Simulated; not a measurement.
# Monolayer T-TaSe2: surface electronic structure, part 2 of 2

Wanted: the bands by layer, the work function or ionisation potential, and valence spectra of monolayer T-TaSe2. The plain 1×1 cell leaves out the charge-density wave that the real sheet forms. Spin–orbit coupling is left out of the bands unless a step names it.

DFT, PBEsol, plane-wave PAW, default files, scalar-relativistic.

So far, work function, upper face (eV): step 2 (relaxation) 4.70.

**3. Layer-resolved bands, DOS and potential (continued)**

Shapes are the site's partial DOS without matrix elements, which overweights lines from ligand s bands. The intensity by emission energy less the core level's binding energy, zero at the Fermi level; read off at these points; values in % of the unpolarised maximum:

| emission energy less the core level's binding energy (eV) | Se K-beta valence | Se K-beta valence, E along x | Se K-beta valence, E along y | Se K-beta valence, E along z | Se L3-N1 | Ta L-beta5 |
| --- | --- | --- | --- | --- | --- | --- |
| -16.0 | 2.08 | 2.04 | 2.04 | 2.14 | 12.4 | 10.5 |
| -15.0 | 2.68 | 2.63 | 2.63 | 2.77 | 29.6 | 13.7 |
| -14.0 | 3.47 | 3.42 | 3.42 | 3.56 | 72.0 | 17.1 |
| -13.0 | 4.09 | 4.04 | 4.04 | 4.19 | 96.7 | 19.3 |
| -12.0 | 4.56 | 4.52 | 4.52 | 4.63 | 44.1 | 19.9 |
| -11.0 | 5.47 | 5.47 | 5.47 | 5.47 | 16.6 | 20.4 |
| -10.0 | 7.22 | 7.27 | 7.27 | 7.11 | 8.24 | 22.6 |
| -9.0 | 10.4 | 10.5 | 10.5 | 10.0 | 5.05 | 27.5 |
| -8.0 | 16.4 | 16.9 | 16.9 | 15.6 | 3.68 | 36.0 |
| -7.0 | 29.1 | 30.1 | 30.1 | 27.0 | 3.58 | 49.3 |
| -6.0 | 51.8 | 53.0 | 53.0 | 49.2 | 5.64 | 66.9 |
| -5.0 | 78.3 | 78.2 | 78.2 | 78.5 | 6.98 | 85.3 |
| -4.0 | 96.2 | 92.8 | 92.8 | 103 | 6.88 | 97.9 |
| -3.4 | 100.0 | 95.8 | 95.8 | 108 | 6.85 | 100.0 |
| -3.3 | 99.9 | 95.7 | 95.7 | 108 | 6.73 | 99.9 |
| -3.0 | 98.7 | 94.2 | 94.2 | 107 | 6.22 | 98.9 |
| -2.0 | 81.5 | 77.4 | 77.4 | 89.6 | 3.98 | 90.2 |
| -1.0 | 52.8 | 51.2 | 51.2 | 55.8 | 2.21 | 77.5 |
| 0.0 | 30.4 | 29.6 | 29.6 | 31.8 | 1.40 | 62.3 |
| 1.0 | 17.0 | 16.5 | 16.5 | 17.9 | 0.800 | 45.9 |

Sums over each group's atoms; left-over states aren't shared out by site. Site centres, by row:

| group | element | shell | occupied states | centre of occupied part (eV) | centre up to the window's top (eV) |
| --- | --- | --- | --- | --- | --- |
| layer 1 | Se | 4s | 1.812 | -12.48 | -11.73 |
| layer 1 | Se | 4p | 4.297 | -3.558 | -2.157 |
| layer 2 | Ta | 6s | 0.6242 | -8.838 | -4.582 |
| layer 2 | Ta | 5d | 3.901 | -3.958 | -0.3254 |
| layer 3 | Se | 4s | 1.812 | -12.48 | -11.73 |
| layer 3 | Se | 4p | 4.297 | -3.558 | -2.157 |

Shapes are the site's partial DOS without matrix elements, which overweights lines from ligand s bands. Emission peaks, by row:

```csv
line,energy (eV),height (%)
Se K-beta valence,-3.35,100
"Se K-beta valence, E along x",-3.4,95.85
"Se K-beta valence, E along y",-3.4,95.85
"Se K-beta valence, E along z",-3.3,108.3
Se L3-N1,-13.2,100
Ta L-beta5,-3.4,100
```

Table of broadened DOS, unweighted empty DOS by E, zero at the Fermi level; read off at these points:

```csv
E (eV),"broadened DOS, unweighted empty DOS (states/eV/cell)"
-0.93,1.4e-5
-0.72,6.4e-4
-0.42,0.0432
-0.23,0.271
-0.03,0.816
0.07,1.09
0.28,1.28
0.57,1.21
0.78,1.57
1.07,1.95
1.27,1.99
1.57,2.12
1.77,2.18
2.08,2.38
2.27,2.24
2.58,1.30
2.77,0.952
3.08,1.73
3.27,2.16
3.58,2.16
3.77,2.25
4.08,2.28
4.28,2.31
```

Recipe: projected DOS times atomic cross section and asymmetry factor (linear light, 54.7° from the polarisation), occupied states only, Fermi edge at 77 K, a Lorentzian width of 0.2 eV growing by 0.05 eV per eV of binding energy, and a resolution of 0.35 eV. Each atom is damped by exp[−depth/(λ cos θ)], θ = 0° from the normal, λ from the universal curve. The files freeze Ta 4f, so the spectra stop above those lines. Curves are cut 10 eV under the photon energy, above any shell that the free atom's threshold puts out of reach, or at the lower edge of the window: 16.6 eV at 60 eV, 16.6 eV at 400 eV, 16.6 eV at 1486.7 eV and 16.6 eV at 9251.7 eV. A star in tables and legends marks shells that hold the states left over by the projection (1.0 % of the filled ones), a stand-in for orbitals that the files don't project on. Matrix elements of the solid and inelastic losses aren't modelled, nor non-dipole terms, which matter above 3 keV.

Share of each shell in the spectrum's area (%), by photon energy:

```csv
shell,60 eV,400 eV,1486.7 eV,9251.7 eV
Se 4s,14.2,28.4,26.3,49.8
Se 4p,16.5,52.2,40.2,24.0
Ta 6s,0.3,0.8,0.9,3.1
Ta 5d,68.8,18.5,32.4,22.7
```

Regions along c: top from 10.4 to 14.8 Å, middle from 8.3 to 10.0 Å.

States with weight above 0.08 nearest the zero at K of the zone, within the window kept, -6.5 to 2.2 eV (levels that the program groups as degenerate share a row):

```
E (eV)  weight, total  weight, top  weight, middle  spin
 -4.94           2.00         0.51            0.55  down
 -4.94           2.00         0.51            0.55    up
 -3.35           2.00         0.50            0.79  down
 -3.35           2.00         0.50            0.79    up
 -3.34           1.00         0.38            0.07  down
 -3.34           1.00         0.38            0.07    up
  1.22           1.00         0.04            0.77  down
  1.22           1.00         0.04            0.77    up
  1.49           2.00         0.29            1.23  down
  1.49           2.00         0.29            1.23    up
```

States with weight above 0.08 nearest the zero at Γ of the zone, within the window kept, -6.5 to 2.2 eV (levels that the program groups as degenerate share a row):

```csv
E (eV),"weight, total","weight, top","weight, middle",spin
-3.27,2.00,0.30,1.04,down
-3.27,2.00,0.30,1.04,up
-2.41,1.00,0.30,0.20,down
-2.41,1.00,0.30,0.20,up
-0.16,2.00,0.73,0.16,down
-0.16,2.00,0.73,0.16,up
0.11,2.00,0.11,1.44,down
0.11,2.00,0.11,1.44,up
0.21,1.00,0.19,0.38,down
0.21,1.00,0.19,0.38,up
```

States with weight above 0.08 nearest the zero at M of the zone, within the window kept, -6.5 to 2.2 eV (levels that the program groups as degenerate share a row):

| E (eV) | weight, total | weight, top | weight, middle | spin |
| --- | --- | --- | --- | --- |
| -3.40 | 1.00 | 0.22 | 0.32 | down |
| -3.40 | 1.00 | 0.22 | 0.32 | up |
| -2.64 | 1.00 | 0.29 | 0.29 | down |
| -2.64 | 1.00 | 0.29 | 0.29 | up |
| -1.58 | 1.00 | 0.34 | 0.13 | down |
| -1.58 | 1.00 | 0.34 | 0.13 | up |
| -1.08 | 1.00 | 0.17 | 0.48 | down |
| -1.08 | 1.00 | 0.17 | 0.48 | up |
| 2.10 | 1.00 | 0.01 | 0.93 | down |
| 2.10 | 1.00 | 0.01 | 0.93 | up |

The largest force component on a free atom is 0.056 eV/Å, a little over the usual target of 0.03 eV/Å. The starting moments died away, so the state found is non-magnetic. At the Fermi level the DOS is 1.53 states/eV a cell, and on the broadened curves Ta 5d holds 73 % of the total there.

**4. Maps in the surface zone**

Analysers record intensity over the zone at fixed energy, so the same weights are taken on a square grid of wave vectors.

input.yaml reads:

```yaml
crystal:
  lattice:
    - [3.4929708956, 0.0, 0.0]
    - [-1.7464854478, 3.0250015303, 0.0]
    - [0.0, 0.0, 18.2696150586]
  atoms:
    - { symbol: Se, position: [0.6666666667, 0.3333333333, 0.5888495279] }
    - { symbol: Ta, position: [0.0, 0.0, 0.500003338], spin: -0.6 }
    - { symbol: Se, position: [0.3333333333, 0.6666666667, 0.4111571481] }
magnetization:
  spin_polarized: true
kpoints:
  mp_grid: { grid: [12, 12, 1] }
scf:
  occupations: { method: fermi_dirac, width: 0.05 }
  n_extra_bands: 8
hamiltonian:
  xc: pbesol
  pseudopotentials: { kind: paw }
output:
  forces: true
  write_potential: true
  volumetric_format: []
  eigenstates:
    kpoints:
      - [0.2839704, -0.262085, 0.0]
      - [0.3555734, -0.2978865, 0.0]
      - [0.4271763, -0.333688, 0.0]
      - [0.4987793, -0.3694895, 0.0]
      - [-0.4296177, -0.4052909, 0.0]
      - [-0.3580148, -0.4410924, 0.0]
      # [... 114 more points ...]
      - [-0.071603, 0.0358015, 0.0]
      - [0.0, 0.0, 0.0]
    e_range: [-3.0, 1.5]
    unfold:
      supercell_matrix: [[1, 0, 0], [0, 1, 0], [0, 0, 1]]
      layers:
        axis: 3
        edges: [0.191575, 0.432891, 0.455264, 0.544736, 0.567109, 0.808425]
```

Command:

```bash
$ dft run input.yaml --threads 2 --pin off --max-ram 4096MiB --backend cpu --events-out ev --progress --plain --runs-dir out
```

It took 29 s on 2 threads of Arm Neoverse V2, shared host; peak memory 0.9 GiB; 57 s of CPU time.

A(k, E = +0.00 eV), top over kx and ky. Zero: Fermi level; centre [0, 0, 0]; axes [1, 0, 0], [0, 1, 0].

Ten even steps from '_' (0.00 eV⁻¹) to '@' (2.34 eV⁻¹):
```
______....______::______::______....______
..%%____________@@______@@____________%%..
________________**______**________________
__--..__________@@______@@__________..--__
________--______::______::______--________
__________--__________________--__________
..______________________________________..
__**____________..##__##..____________**__
____....________++__##__++________....____
__________**____==......==____**__________
____________________++____________________
__________**____==......==____**__________
____....________++__##__++________....____
__**____________..##__##..____________**__
..______________________________________..
__________--__________________--__________
________--______::______::______--________
__--..__________@@______@@__________..--__
________________**______**________________
..%%____________@@______@@____________%%..
______....______::______::______....______
```
Columns: kx (Å⁻¹) from -1.29 to 1.29; rows upwards: ky (Å⁻¹) from -1.29 to 1.29.

A(k, E = -0.50 eV), top over kx and ky. Zero: Fermi level; centre [0, 0, 0]; axes [1, 0, 0], [0, 1, 0].

Ten even steps from '0' (0.00 eV⁻¹) to '9' (2.41 eV⁻¹):
```
150000000909000000051
000000000303000000000
000000000202000000000
000000000404000000000
011000000909000000110
300020000101000020003
090005000060000500090
001100100000001001100
000013110000011310000
000000000050000000000
000000000303000000000
000000000050000000000
000013110000011310000
001100100000001001100
090005000060000500090
300020000101000020003
011000000909000000110
000000000404000000000
000000000202000000000
000000000303000000000
150000000909000000051
```
Columns: kx (Å⁻¹) from -1.29 to 1.29; rows upwards: ky (Å⁻¹) from -1.29 to 1.29.

Levels are drawn here with a half width of 0.05 eV, so heights of A(k,E) don't compare between steps with other widths.

In the map at +0.00 eV the intensity peaks 0.94 Å⁻¹ from the map's centre (the map runs past the first zone), and 12 % of the points pass 30 % of that peak; the grid step of 0.13 Å⁻¹ is coarse against sharp contours.

**5. Another try**

In this try the input is made faulty on purpose, to show what that does.

This step: DFT, PBEsol, plane-wave PAW, default files, scalar-relativistic; changed: magnetization.spin_polarized = "yes please", scf.max_iter = 50.

input.yaml, the sections that differ from step 4:

```yaml
magnetization:
  spin_polarized: "yes please"
scf:
  occupations: { method: fermi_dirac, width: 0.05 }
  n_extra_bands: 8
  max_iter: 50
output:
  forces: true
  write_potential: true
  volumetric_format: []
  dos:
    projected: true
    de: 0.05
    e_range: [-30, 12]
    method: { smearing: { sigma: 0.15, scheme: gaussian } }
# crystal, kpoints, hamiltonian: as in step 4
```

It took 0.02 s on 2 threads; peak memory 0.021 GiB.

The run ended with an error.

The program's message: “Error: YAML parse error: error: line 11 column 19: invalid boolean (strict mode expects true/false)”

The change that led to it: magnetization.spin_polarized = "yes please".

**6. Results**

| Item | Value |
| --- | --- |
| work function | 4.70 eV |

The Fermi level of monolayer T-TaSe2 lies 4.70 eV below the vacuum. At 1486.7 eV the valence spectrum has its highest listed peaks within 13 eV at 0.3 eV (Ta 5d), 3.4 eV (Se 4p) and 4.8 eV (Se 4p). The shell named is the one with most of the intensity, cross sections included, not always the one with most states there. In the main run, from 1486.7 eV towards hard X-rays the Se 4s share grows by 23 points, as its cross section falls more slowly with photon energy than those of the shells it gains on. The structure comes from a computed Materials Project entry, not from a measurement. This material forms a charge-density wave below an ordering temperature, which the 1×1 cell can't hold. The in-plane lattice is the parent's, not this functional's own. Small or evenly spaced maxima in the DOS and spectra can be ripples of the k-mesh. Spin–orbit coupling is left out, which matters for the heavy atoms here.

[Logs are printed without paths, hosts, clocks, repeated set-up lines and the standing remarks that a program may print on its own settings, such as how far it seeks lower states.]

[Hosts, paths, dates, database ids (printed as entryN), source tags and the programs' standing remarks are cut or masked in the printed files.]

[Maps of the electrostatic potential energy from the program leave out the sawtooth potential of an applied field or a dipole correction, so their vacuum need not be flat; work functions include it.]
